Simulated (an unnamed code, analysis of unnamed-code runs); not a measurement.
## The substitutional impurity Se_Cl in Li2ZnCl4 (Fd-3m) at charge 0

One charge state (0) of a substitutional impurity in Li2ZnCl4 (Fd-3m), run in a cell of 56 host atoms with 1 Cl taken out and 1 Se put in.

Method: plane-wave PAW DFT, PBEsol; relaxation and single points of a defect supercell, in the unnamed code.

**1. Set-up**

The cell holds 56 atoms: 16 Li, 8 Zn, 31 Cl and 1 Se. Its edges and angles: a = 10.232 Å, b = 10.232 Å, c = 10.232 Å, α = 90.0°, β = 90.0°, γ = 90.0°. It derives from Li2ZnCl4 (space group Fd-3m). Nearest the centre at fractional (0.378, 0.622, 0.622): Se26 at 0.00 Å, Zn22 at 2.28 Å, Li1 at 2.52 Å, Li6 at 2.52 Å, Li12 at 2.52 Å, Cl56 at 3.52 Å, Cl51 at 3.52 Å, Cl33 at 3.52 Å.

Known beforehand: the electronic dielectric constant, 3.24, and the static one, 8.04, from a response run on this crystal (DFPT, PBEsol) at that run's own cell.

The cell's shortest repeat is 10.2 Å.

The run is spin-polarised, with the moment locked to 1 μB.

**2. Relaxing the atoms, PBEsol**

Each atom starts 0.05 Å or so off its site in a random direction: a symmetric start keeps its symmetry, and would miss off-centre moves and Jahn–Teller distortions. Forces are taken at the zone centre alone. The electron count is odd, so at least one spin is unpaired; this run locks the moment at 1 μB.

Contents of q0_M1.relax_smeared/input.yaml:

```yaml
crystal:
  lattice:
    - [10.23227833, 0.0, 0.0]
    - [0.0, 10.23227833, 0.0]
    - [0.0, 0.0, 10.23227833]
  atoms:
    - { symbol: Li, position: [0.375, 0.375, 0.625] }
    - { symbol: Li, position: [0.375, 0.875, 0.125] }
    - { symbol: Li, position: [0.875, 0.375, 0.125] }
    - { symbol: Li, position: [0.875, 0.875, 0.625] }
    - { symbol: Li, position: [0.375, 0.125, 0.875] }
    - { symbol: Li, position: [0.375, 0.625, 0.375] }
    - { symbol: Li, position: [0.875, 0.125, 0.375] }
    - { symbol: Li, position: [0.875, 0.625, 0.875] }
    - { symbol: Li, position: [0.125, 0.125, 0.625] }
    - { symbol: Li, position: [0.125, 0.625, 0.125] }
    - { symbol: Li, position: [0.625, 0.125, 0.125] }
    - { symbol: Li, position: [0.625, 0.625, 0.625] }
    - { symbol: Li, position: [0.125, 0.375, 0.875] }
    - { symbol: Li, position: [0.125, 0.875, 0.375] }
    - { symbol: Li, position: [0.625, 0.375, 0.375] }
    - { symbol: Li, position: [0.625, 0.875, 0.875] }
    - { symbol: Zn, position: [0.0, 0.0, 0.0] }
    - { symbol: Zn, position: [0.0, 0.5, 0.5] }
    - { symbol: Zn, position: [0.5, 0.0, 0.5] }
    - { symbol: Zn, position: [0.5, 0.5, 0.0] }
    - { symbol: Zn, position: [0.25, 0.25, 0.25] }
    - { symbol: Zn, position: [0.25, 0.75, 0.75] }
    - { symbol: Zn, position: [0.75, 0.25, 0.75] }
    - { symbol: Zn, position: [0.75, 0.75, 0.25] }
    - { symbol: Cl, position: [0.37837204, 0.12162796, 0.12162796] }
    - { symbol: Cl, position: [0.37837204, 0.62162796, 0.62162796] }
    - { symbol: Cl, position: [0.87837204, 0.12162796, 0.62162796] }
    - { symbol: Cl, position: [0.87837204, 0.62162796, 0.12162796] }
    - { symbol: Cl, position: [0.37162796, 0.37162796, 0.87162796] }
    - { symbol: Cl, position: [0.37162796, 0.87162796, 0.37162796] }
    - { symbol: Cl, position: [0.87162796, 0.37162796, 0.37162796] }
    - { symbol: Cl, position: [0.87162796, 0.87162796, 0.87162796] }
    - { symbol: Cl, position: [0.37837204, 0.37837204, 0.37837204] }
    - { symbol: Cl, position: [0.37837204, 0.87837204, 0.87837204] }
    - { symbol: Cl, position: [0.87837204, 0.37837204, 0.87837204] }
    - { symbol: Cl, position: [0.87837204, 0.87837204, 0.37837204] }
    - { symbol: Cl, position: [0.37162796, 0.12837204, 0.62837204] }
    - { symbol: Cl, position: [0.37162796, 0.62837204, 0.12837204] }
    - { symbol: Cl, position: [0.87162796, 0.12837204, 0.12837204] }
    - { symbol: Cl, position: [0.87162796, 0.62837204, 0.62837204] }
    - { symbol: Cl, position: [0.12837204, 0.37162796, 0.62837204] }
    - { symbol: Cl, position: [0.12837204, 0.87162796, 0.12837204] }
    - { symbol: Cl, position: [0.62837204, 0.37162796, 0.12837204] }
    - { symbol: Cl, position: [0.62837204, 0.87162796, 0.62837204] }
    - { symbol: Cl, position: [0.12837204, 0.12837204, 0.87162796] }
    - { symbol: Cl, position: [0.12837204, 0.62837204, 0.37162796] }
    - { symbol: Cl, position: [0.62837204, 0.12837204, 0.37162796] }
    - { symbol: Cl, position: [0.62837204, 0.62837204, 0.87162796] }
    - { symbol: Cl, position: [0.12162796, 0.37837204, 0.12162796] }
    - { symbol: Cl, position: [0.12162796, 0.87837204, 0.62162796] }
    - { symbol: Cl, position: [0.62162796, 0.37837204, 0.62162796] }
    - { symbol: Cl, position: [0.62162796, 0.87837204, 0.12162796] }
    - { symbol: Cl, position: [0.12162796, 0.12162796, 0.37837204] }
    - { symbol: Cl, position: [0.12162796, 0.62162796, 0.87837204] }
    - { symbol: Cl, position: [0.62162796, 0.12162796, 0.87837204] }
    - { symbol: Cl, position: [0.62162796, 0.62162796, 0.37837204] }
  supercell: [1, 1, 1]
  defects: [{ substitution: { at: 25, symbol: Se } }]
basis:
  ecutwfc: 420
  xc_grid: 2
hamiltonian:
  xc: pbesol
  pseudopotentials: { kind: paw, paw: { folder: soft_1 }, xc_functional: pbe }
kpoints:
  mp_grid: { grid: [1, 1, 1] }
magnetization:
  spin_polarized: true
  initial_magnetization: 1
  spin_locking: { lock_magnetization: hard }
scf:
  occupations: { method: fermi_dirac, width: 0.01 }
  max_iter: 100
output:
  forces: true
  charged_corrections: { epsilon: 3.24, static_epsilon: 8.04 }
relax:
  f_tol: 0.01
  max_steps: 80
  random_displacement: { amplitude: 0.05, seed: 9896 }
checkpoint:
  write: "../q0_M1.relax_smeared.run"
  compress: false
  write_wavefunctions: true
  write_every: 100000
```

Launch:

```console
dft run input.yaml --threads 4 --pin off --max-ram 7536MiB --backend cpu --events-out ev --progress --plain --runs-dir out
```

Numbers of over 12 decimals in the logs are rounded to 6 here.

Log:

```text
[... repeated set-up lines and file paths are left out, and long positions are rounded to six places ...]
Engine: dft, aarch64-unknown-linux-gnu
Pseudopotentials: kind: paw
Pseudopotential: Li, paw, valence charge 3, recommended cutoff 420 eV (normal), soft_1/Li.paw
Pseudopotential: Zn, paw, valence charge 12, recommended cutoff 420 eV (normal), soft_1/Zn.paw
Pseudopotential: Cl, paw, valence charge 7, recommended cutoff 420 eV (normal), soft_1/Cl.paw
Pseudopotential: Se, paw, valence charge 16, recommended cutoff 420 eV (normal), soft_1/Se.paw
Functional definition: PBEsol
  exchange = pbesol_x
  correlation = pbesol_c
Crystal: 56 atoms, lattice volume = 1071.315 Å³
Basis set: ecut = 420 eV, 20863 PW (Γ), exchange–correlation on 144×144×144 points (8 copies of the dense FFT grid, shifted against one another)
Bands: 245, of which v1, the nominal top of the filled ones, is band 189 counted from 1 (188 counted from 0)
Symmetry: 1 space group operations
k-points: 1
Non-local potential: Li, projectors of the file, l = 0: 3, l = 1: 2, l = 2: 1
Non-local potential: Zn, projectors of the file, l = 0: 2, l = 1: 2, l = 2: 3, l = 3: 1
Non-local potential: Cl, projectors of the file, l = 0: 2, l = 1: 2, l = 2: 1
Non-local potential: Se, projectors of the file, l = 0: 2, l = 1: 2, l = 2: 3, l = 3: 1
PAW form: soft (Blöchl's): semilocal exchange-correlation on the pseudo side does not see the compensation charge
PAW frozen core: Zn, regenerated for the run's functional, and the local potential with it (the file was generated under x = pbe(κ = 0.804, μ = 0.219515), c = pbe(β = 0.066725))
PAW frozen core: Cl, regenerated for the run's functional, and the local potential with it (the file was generated under x = pbe(κ = 0.804, μ = 0.219515), c = pbe(β = 0.066725))
PAW frozen core: Se, regenerated for the run's functional, and the local potential with it (the file was generated under x = pbe(κ = 0.804, μ = 0.219515), c = pbe(β = 0.066725))
PAW one-centre angular grid: Li, 110 points (default); XC on 64 Gauss nodes
PAW one-centre angular grid: Zn, 590 points (default); XC on 64 Gauss nodes
PAW one-centre angular grid: Cl, 110 points (default); XC on 64 Gauss nodes
PAW one-centre angular grid: Se, 590 points (default); XC on 64 Gauss nodes
Initial density: superposition of atomic densities (chi_scale 0.1, normalization cell, long waves kept (reshape's long-wave potential 0.47 eV rms))
Starting moments: Σ|m| = 1 μB on 56 of 56 sites
Initial wavefunctions: pseudopotential atomic-orbital guess
Functional: x = pbesol(κ = 0.804, μ = 0.123457), c = pbesol(β = 0.046)
SCF iter   1: F=—  HF=-67909.152937 eV  |F-HF|=—  |Δ(HF+E_count)|=         —  Δρ=4.32e-2 (↑4.12e-2 ↓4.32e-2)  dr2=7.02e1  dr2_m=5.71e-2  M=1.000 μB ∫|m|=1.016 μB  β_m=0.30  ethr=3.10e-3  ⟨swp⟩=7.0  Hψ=2302  notcnv=0  defer=92
preconditioner: auto → Resta (q_TF=auto, 2.292 Å⁻¹)  ε∞=3.4  [insulator: Δε(μ)=0.024 eV  Ē_g=13.375 eV  σ=0.010 eV  W_gap=0.53  n_scr=202 (ndim 8)  ℏωp=20.8 eV  f_vac=0.000  D(μ)=36.69/eV (n_scr^D=256)  ε∞_Penn≈3.4]
spin=Collinear: Resta preconditioning applied to the charge; magnetization (m = ρ↑ − ρ↓) channel mixes plain (no charge-response kernel on spin).
SCF iter   2: F=—  HF=-67891.750295 eV  |F-HF|=—  |Δ(HF+E_count)|=    1.74e1  Δρ=2.01e-2 (↑1.90e-2 ↓2.01e-2)  dr2=2.06e1  dr2_m=1.31e-2  M=1.000 μB ∫|m|=1.013 μB  β_m=0.42  ethr=3.10e-3  ⟨swp⟩=3.0  Hψ=870  notcnv=0  defer=96
SCF iter   3: F=—  HF=-67886.450510 eV  |F-HF|=—  |Δ(HF+E_count)|=    5.30e0  Δρ=7.65e-3 (↑5.38e-3 ↓7.65e-3)  dr2=1.68e0  dr2_m=1.14e-1  M=1.000 μB ∫|m|=1.074 μB  β_m=0.50  ethr=3.10e-3  ⟨swp⟩=3.0  Hψ=862  notcnv=0  defer=98
SCF iter   4: F=—  HF=-67886.363838 eV  |F-HF|=—  |Δ(HF+E_count)|=   8.67e-2  Δρ=4.16e-3 (↑2.93e-3 ↓4.16e-3)  dr2=6.64e-1  dr2_m=3.07e-2  M=1.000 μB ∫|m|=1.064 μB  β_m=0.75  ethr=4.45e-4  ⟨swp⟩=2.0  Hψ=956  notcnv=0  defer=98
SCF iter   5: F=—  HF=-67886.482590 eV  |F-HF|=—  |Δ(HF+E_count)|=   1.19e-1  Δρ=1.83e-3 (↑1.60e-3 ↓1.83e-3)  dr2=1.79e-1  dr2_m=1.76e-3  M=1.000 μB ∫|m|=1.073 μB  β_m=0.85  ethr=1.76e-4  ⟨swp⟩=3.0  Hψ=958  notcnv=0  defer=98
SCF iter   6: F=—  HF=-67886.462247 eV  |F-HF|=—  |Δ(HF+E_count)|=   2.03e-2  Δρ=6.65e-4 (↑6.38e-4 ↓6.65e-4)  dr2=1.83e-2  dr2_m=5.60e-5  M=1.000 μB ∫|m|=1.080 μB  β_m=0.79  ethr=4.74e-5  ⟨swp⟩=3.0  Hψ=798  notcnv=0  defer=98
SCF iter   7: F=—  HF=-67886.461546 eV  |F-HF|=—  |Δ(HF+E_count)|=   7.01e-4  Δρ=4.70e-4 (↑4.45e-4 ↓4.70e-4)  dr2=6.59e-3  dr2_m=7.05e-5  M=1.000 μB ∫|m|=1.081 μB  β_m=0.89  ethr=4.85e-6  ⟨swp⟩=3.0  Hψ=786  notcnv=0  defer=98
SCF iter   8: F=—  HF=-67886.464980 eV  |F-HF|=—  |Δ(HF+E_count)|=   3.43e-3  Δρ=4.51e-4 (↑4.23e-4 ↓4.51e-4)  dr2=4.53e-3  dr2_m=2.56e-5  M=1.000 μB ∫|m|=1.078 μB  β_m=0.70  ethr=1.75e-6  ⟨swp⟩=2.0  Hψ=852  notcnv=0  defer=98
SCF iter   9: F=—  HF=-67886.462966 eV  |F-HF|=—  |Δ(HF+E_count)|=   2.01e-3  Δρ=1.06e-4 (↑7.99e-5 ↓1.06e-4)  dr2=2.11e-4  dr2_m=1.35e-5  M=1.000 μB ∫|m|=1.077 μB  β_m=0.84  ethr=1.20e-6  ⟨swp⟩=2.0  Hψ=782  notcnv=0  defer=98
SCF iter  10: F=—  HF=-67886.464007 eV  |F-HF|=—  |Δ(HF+E_count)|=   1.04e-3  Δρ=5.07e-5 (↑3.48e-5 ↓5.07e-5)  dr2=5.41e-5  dr2_m=4.23e-6  M=1.000 μB ∫|m|=1.076 μB  β_m=0.78  ethr=5.59e-8  ⟨swp⟩=2.0  Hψ=769  notcnv=0  defer=98
SCF iter  11: F=—  HF=-67886.464003 eV  |F-HF|=—  |Δ(HF+E_count)|=   3.39e-6  Δρ=2.56e-5 (↑1.14e-5 ↓2.56e-5)  dr2=1.15e-5  dr2_m=1.61e-6  M=1.000 μB ∫|m|=1.076 μB  β_m=0.89  ethr=1.44e-8  ⟨swp⟩=2.0  Hψ=770  notcnv=0  defer=98
SCF iter  12: F=—  HF=-67886.464007 eV  |F-HF|=—  |Δ(HF+E_count)|=   3.84e-6  Δρ=1.66e-5 (↑1.08e-5 ↓1.66e-5)  dr2=4.91e-6  dr2_m=4.62e-7  M=1.000 μB ∫|m|=1.075 μB  β_m=0.89  ethr=6.63e-10  ⟨swp⟩=4.5  Hψ=1527  notcnv=0
SCF iter  13: F=—  HF=-67886.464007 eV  |F-HF|=—  |Δ(HF+E_count)|=   3.53e-7  Δρ=1.46e-5 (↑1.16e-5 ↓1.46e-5)  dr2=3.88e-6  dr2_m=2.29e-7  M=1.000 μB ∫|m|=1.075 μB  β_m=0.78  ethr=6.63e-10  ⟨swp⟩=4.0  Hψ=1524  notcnv=0
SCF iter  14: F=—  HF=-67886.464006 eV  |F-HF|=—  |Δ(HF+E_count)|=   1.19e-6  Δρ=5.56e-6 (↑1.89e-6 ↓5.56e-6)  dr2=5.39e-7  dr2_m=8.22e-8  M=1.000 μB ∫|m|=1.075 μB  β_m=0.89  ethr=6.63e-10  ⟨swp⟩=2.0  Hψ=1480  notcnv=0
SCF iter  15: F=-67886.464006 eV  HF=-67886.464006 eV  |F-HF|=4.47e-8  |Δ(HF+E_count)|=   7.06e-8  Δρ=1.92e-6 (↑8.48e-7 ↓1.92e-6)  dr2=7.60e-8  dr2_m=1.02e-8  M=1.000 μB ∫|m|=1.075 μB  ethr=1.43e-10  ⟨swp⟩=3.5  Hψ=1389  notcnv=0
SCF 1 converged in 15 iterations: F = -67886.464006 eV  dr2 = 7.60e-8
  greatest PAW one-centre occupation: 1.000 electrons in one spin orbital (limit 2), on the Se atom at site 25 (counted from 0), in its partial waves of l = 2
relax step   1: F+E_penalty+E_count = -67886.46400620 eV  Δ(F+E_penalty+E_count) = +0.000e0 eV  max|allowed force component| = 4.873e-1 eV/Å  Δτ_max = 0.0000 Å  (15 SCF iters, dr2 threshold 2.50e-6 eV, accepted)
[... the SCF cycles and remarks between the steps are left out from here to the last step ...]
relax step   2: F+E_penalty+E_count = -67886.77734148 eV  Δ(F+E_penalty+E_count) = -3.133e-1 eV  max|allowed force component| = 2.932e-1 eV/Å  Δτ_max = 0.1273 Å  (9 SCF iters, dr2 threshold 1.48e-5 eV, accepted)
relax step   3: F+E_penalty+E_count = -67886.84855181 eV  Δ(F+E_penalty+E_count) = -7.121e-2 eV  max|allowed force component| = 1.165e-1 eV/Å  Δτ_max = 0.0712 Å  (7 SCF iters, dr2 threshold 5.37e-6 eV, accepted)
relax step   4: F+E_penalty+E_count = -67886.86400969 eV  Δ(F+E_penalty+E_count) = -1.546e-2 eV  max|allowed force component| = 1.774e-1 eV/Å  Δτ_max = 0.0642 Å  (7 SCF iters, dr2 threshold 2.14e-6 eV, accepted)
relax step   5: F+E_penalty+E_count = -67886.87480250 eV  Δ(F+E_penalty+E_count) = -1.079e-2 eV  max|allowed force component| = 4.153e-2 eV/Å  Δτ_max = 0.0420 Å  (7 SCF iters, dr2 threshold 4.97e-6 eV, accepted)
relax step   6: F+E_penalty+E_count = -67886.87557421 eV  Δ(F+E_penalty+E_count) = -7.717e-4 eV  max|allowed force component| = 3.150e-2 eV/Å  Δτ_max = 0.0445 Å  (8 SCF iters, dr2 threshold 1.08e-7 eV, accepted)
SCF iter   1: F=—  HF=-67886.876466 eV  |F-HF|=—  |Δ(HF+E_count)|=         —  Δρ=4.10e-4 (↑3.34e-4 ↓4.10e-4)  dr2=3.15e-3  dr2_m=6.60e-5  M=1.000 μB ∫|m|=1.084 μB  β_m=0.30  ethr=5.81e-6  ⟨swp⟩=6.0  Hψ=1394  notcnv=0  defer=96
SCF iter   2: F=—  HF=-67886.876072 eV  |F-HF|=—  |Δ(HF+E_count)|=   3.94e-4  Δρ=2.82e-4 (↑2.30e-4 ↓2.82e-4)  dr2=1.42e-3  dr2_m=3.43e-5  M=1.000 μB ∫|m|=1.084 μB  β_m=0.60  ethr=8.35e-7  ⟨swp⟩=2.0  Hψ=720  notcnv=0  defer=96
SCF iter   3: F=—  HF=-67886.875827 eV  |F-HF|=—  |Δ(HF+E_count)|=   2.44e-4  Δρ=3.45e-5 (↑3.45e-5 ↓3.36e-5)  dr2=3.43e-5  dr2_m=9.03e-7  M=1.000 μB ∫|m|=1.084 μB  β_m=0.75  ethr=3.77e-7  ⟨swp⟩=2.0  Hψ=788  notcnv=0  defer=96
SCF iter   4: F=—  HF=-67886.876744 eV  |F-HF|=—  |Δ(HF+E_count)|=   9.17e-4  Δρ=1.26e-5 (↑1.26e-5 ↓1.20e-5)  dr2=4.72e-6  dr2_m=8.54e-8  M=1.000 μB ∫|m|=1.084 μB  β_m=0.78  ethr=9.11e-9  ⟨swp⟩=2.0  Hψ=708  notcnv=0  defer=96
SCF iter   5: F=—  HF=-67886.876745 eV  |F-HF|=—  |Δ(HF+E_count)|=   5.77e-7  Δρ=7.42e-6 (↑7.32e-6 ↓7.42e-6)  dr2=1.51e-6  dr2_m=2.66e-9  M=1.000 μB ∫|m|=1.084 μB  β_m=0.66  ethr=1.25e-9  ⟨swp⟩=2.0  Hψ=731  notcnv=0  defer=96
SCF iter   6: F=—  HF=-67886.876744 eV  |F-HF|=—  |Δ(HF+E_count)|=   5.58e-7  Δρ=2.60e-6 (↑2.52e-6 ↓2.60e-6)  dr2=2.77e-7  dr2_m=1.39e-9  M=1.000 μB ∫|m|=1.084 μB  β_m=0.74  ethr=4.01e-10  ⟨swp⟩=2.0  Hψ=665  notcnv=0  defer=96
SCF iter   7: F=-67886.876744 eV  HF=-67886.876744 eV  |F-HF|=3.90e-9  |Δ(HF+E_count)|=   1.00e-9  Δρ=6.20e-7 (↑6.13e-7 ↓6.20e-7)  dr2=1.99e-8  dr2_m=2.41e-10  M=1.000 μB ∫|m|=1.084 μB  ethr=2.65e-11  ⟨swp⟩=4.0  Hψ=1501  notcnv=0
SCF 7 converged in 7 iterations: F = -67886.876744 eV  dr2 = 1.99e-8
relax step   7: F+E_penalty+E_count = -67886.87674415 eV  Δ(F+E_penalty+E_count) = -1.170e-3 eV  max|allowed force component| = 4.753e-3 eV/Å  Δτ_max = 0.0195 Å  (7 SCF iters, accepted)
NSCF: frozen V_eff on 1 k-points
the band table was solved once a step of the walk had ended and its energy, with any forces and stress, was formed, with the checks that follow a solve (2535 applications of the Hamiltonian). They found nothing against the state; [...]
SCF converged after 7 iterations
Stability checked in part: among states of this total moment the steps that led to this state did not find it unstable. No probe was made; neither looks for a lower state of another moment (fixed_total_moment; see scf.lower_state_search)
Magnetization: 1.0000 μB (189.0000 up, 188.0000 down)
Absolute magnetization: 1.0757 μB (∫|ρ↑−ρ↓|, with the PAW one-centre terms)
Spin contamination: 0.0023 ħ² per cell (⟨S²⟩ above its minimum at these occupations)
Per-site moments (μB) at R_I (Å): [(0.00227344, 1.009067), (5.558288911708279e-5, 1.018542), (-1.1512517344528735e-6, 1.036898), [... 53 left out ...]
Free energy (F): -67886.876744 eV
Harris-Foulkes:  -67886.876744 eV  (|F-HF|=3.90e-9)
Internal energy: -67886.876744 eV  (E = F + TS)
E sigma→0 (E₀):  -67886.876744 eV
Entropy (-TS):   -0.000000 eV (-0.000 meV/atom)
Fermi energy:    3.800510 (↑ 4.935254, ↓ 3.800510) eV
--- Per-component energies (eV) ---
  E_band       = -2494.541135
  E_kinetic    = 6290.681150
  E_local      = -31080.736173  (includes V_loc(G=0)·N_el)
  E_nonlocal   = 6908.998061
  E_hartree    = 11802.521981
  E_xc         = -4147.691534
  E_vxc        = -4284.799645  (∫ρ·V_xc dr)
  E_paw        = -37235.744573  (= ΣΔE_a)
  E_vpaw       = -3933.738102  (= ΣTr[D̂ρ^β])
  E_aug_tail   = 0.005090  (compensation charges beyond the density's cutoff)
  E_ewald      = -20434.729442
  E_core_change = 9.818697  (= ΣΔE_core)
  E_smearing   = -0.000000  (= −TS)
  E_closure    = -0.000000  (closes the sum)
  Σ components = -67886.876744   (vs F -67886.876744, Δ=0.00e0)
--- Forces (eV/Å), atoms counted from 1 ---
  atom   1  Li     0.00141130    -0.00231170     0.00069238
  atom   2  Li     0.00121730    -0.00021781     0.00151816
  [... 3 atoms left out ...]
  atom   6  Li    -0.00315378    -0.00002097     0.00287605
  [... 5 atoms left out ...]
  atom  12  Li    -0.00174060    -0.00028539     0.00313068
  [... 9 atoms left out ...]
  atom  22  Zn     0.00273383    -0.00206805    -0.00054315
  [... 3 atoms left out ...]
  atom  26  Se    -0.00390021     0.00261829    -0.00050124
  [... 6 atoms left out ...]
  atom  33  Cl     0.00063712     0.00330259     0.00326217
  [... 7 atoms left out ...]
  atom  41  Cl     0.00452963     0.00307590     0.00100973
  [... 4 atoms left out ...]
  atom  46  Cl     0.00395346     0.00056963    -0.00091159
  [... 4 atoms left out ...]
  atom  51  Cl     0.00196171    -0.00209734     0.00061556
  [... 4 atoms left out ...]
  atom  56  Cl     0.00089767     0.00317134    -0.00116934
  max |Σ_I F_I| component: 7.80e-5 eV/Å
--- Band table (eV) ---
  k-point 0 ↑: bands = ["-42.8551", "-42.8086", "-42.7078", "-42.5023", [... 237 left out ...] "12.0266", "12.0357", "12.0586", "12.1229"]
  k-point 0 ↓: bands = ["-42.7025", "-42.6859", "-42.5875", "-42.4784", [... 237 left out ...] "12.0351", "12.0420", "12.0727", "12.1506"]
--- Relaxed structure (7 steps of the walk, 7 accepted, 0 SCFs on fresh bases) ---
  F+E_penalty+E_count = -67886.87674415 eV   max|allowed force component| = 4.753e-3 eV/Å
  atoms:
    - { symbol: Li, position: [0.389005, 0.364356, 0.630985] }
    - { symbol: Li, position: [0.371730, 0.878702, 0.123034] }
    [... 3 atoms left out ...]
    - { symbol: Li, position: [0.382302, 0.631360, 0.363945] }
    [... 5 atoms left out ...]
    - { symbol: Li, position: [0.645919, 0.613108, 0.617613] }
    [... 9 atoms left out ...]
    - { symbol: Zn, position: [0.246178, 0.752771, 0.751573] }
    [... 3 atoms left out ...]
    - { symbol: Se, position: [0.371590, 0.619296, 0.615266] }
    [... 6 atoms left out ...]
    - { symbol: Cl, position: [0.379869, 0.378909, 0.378027] }
    [... 7 atoms left out ...]
    - { symbol: Cl, position: [0.134478, 0.378058, 0.628365] }
    [... 4 atoms left out ...]
    - { symbol: Cl, position: [0.129256, 0.631106, 0.370594] }
    [... 4 atoms left out ...]
    - { symbol: Cl, position: [0.627596, 0.374759, 0.620020] }
    [... 4 atoms left out ...]
    - { symbol: Cl, position: [0.625118, 0.620843, 0.375987] }
```

Wall time 2.8 min (4 threads of Arm Neoverse N1, shared host); peak memory 1.8 GiB; 11 min of CPU time.

Relaxation path:

| step | energy less that of the first step (eV) | largest force component (eV/Å) |
| --- | --- | --- |
| 1 | 0.0000 | 0.4873 |
| 2 | -0.3133 | 0.2932 |
| 3 | -0.3845 | 0.1165 |
| 4 | -0.4000 | 0.1774 |
| 5 | -0.4108 | 0.0415 |
| 6 | -0.4116 | 0.0315 |
| 7 | -0.4127 | 0.0048 |

The atoms that moved most (Å, from the sites as typed, ahead of the random displacement, the mean shift of all atoms taken out):

| atom | dx | dy | dz | length |
| --- | --- | --- | --- | --- |
| Li12 | 0.211 | -0.129 | -0.073 | 0.258 |
| Li1 | 0.140 | -0.117 | 0.064 | 0.194 |
| Li6 | 0.072 | 0.057 | -0.110 | 0.144 |
| Cl44 | -0.071 | -0.086 | -0.015 | 0.112 |
| Cl50 | -0.067 | 0.070 | 0.040 | 0.105 |
| Se26 | -0.072 | -0.032 | -0.062 | 0.100 |
| Cl54 | -0.063 | 0.040 | 0.063 | 0.098 |
| Cl41 | 0.060 | 0.058 | 0.003 | 0.083 |

The largest force component ends at 0.0048 eV/Å, within the tolerance of 0.01 eV/Å. The energy fell by 0.41 eV, counted from the randomly displaced start.

Neighbours of Se26 at the end:

| atom | distance (Å) |
| --- | --- |
| Zn22 | 2.336 |
| Li6 | 2.577 |
| Li1 | 2.620 |
| Li12 | 2.808 |
| Cl33 | 3.457 |
| Cl41 | 3.464 |
| Cl46 | 3.526 |
| Cl56 | 3.567 |
| Cl44 | 3.583 |
| Cl51 | 3.623 |

(Part 1 of 2 ends here.)

[Logs are printed without paths, hosts, clocks, repeated set-up lines and the standing remarks that a program may print on its own settings, such as how far it seeks lower states.]

[Hosts, paths, dates, database ids (printed as entryN), source tags and the programs' standing remarks are cut or masked in the printed files.]

[A defect's name tells the site on which it was built; relaxed atoms can leave that site.]

[For some hosts the program warned that the k-mesh of the response run may be too coarse for force constants and the static dielectric constant; such warnings are not shown here.]
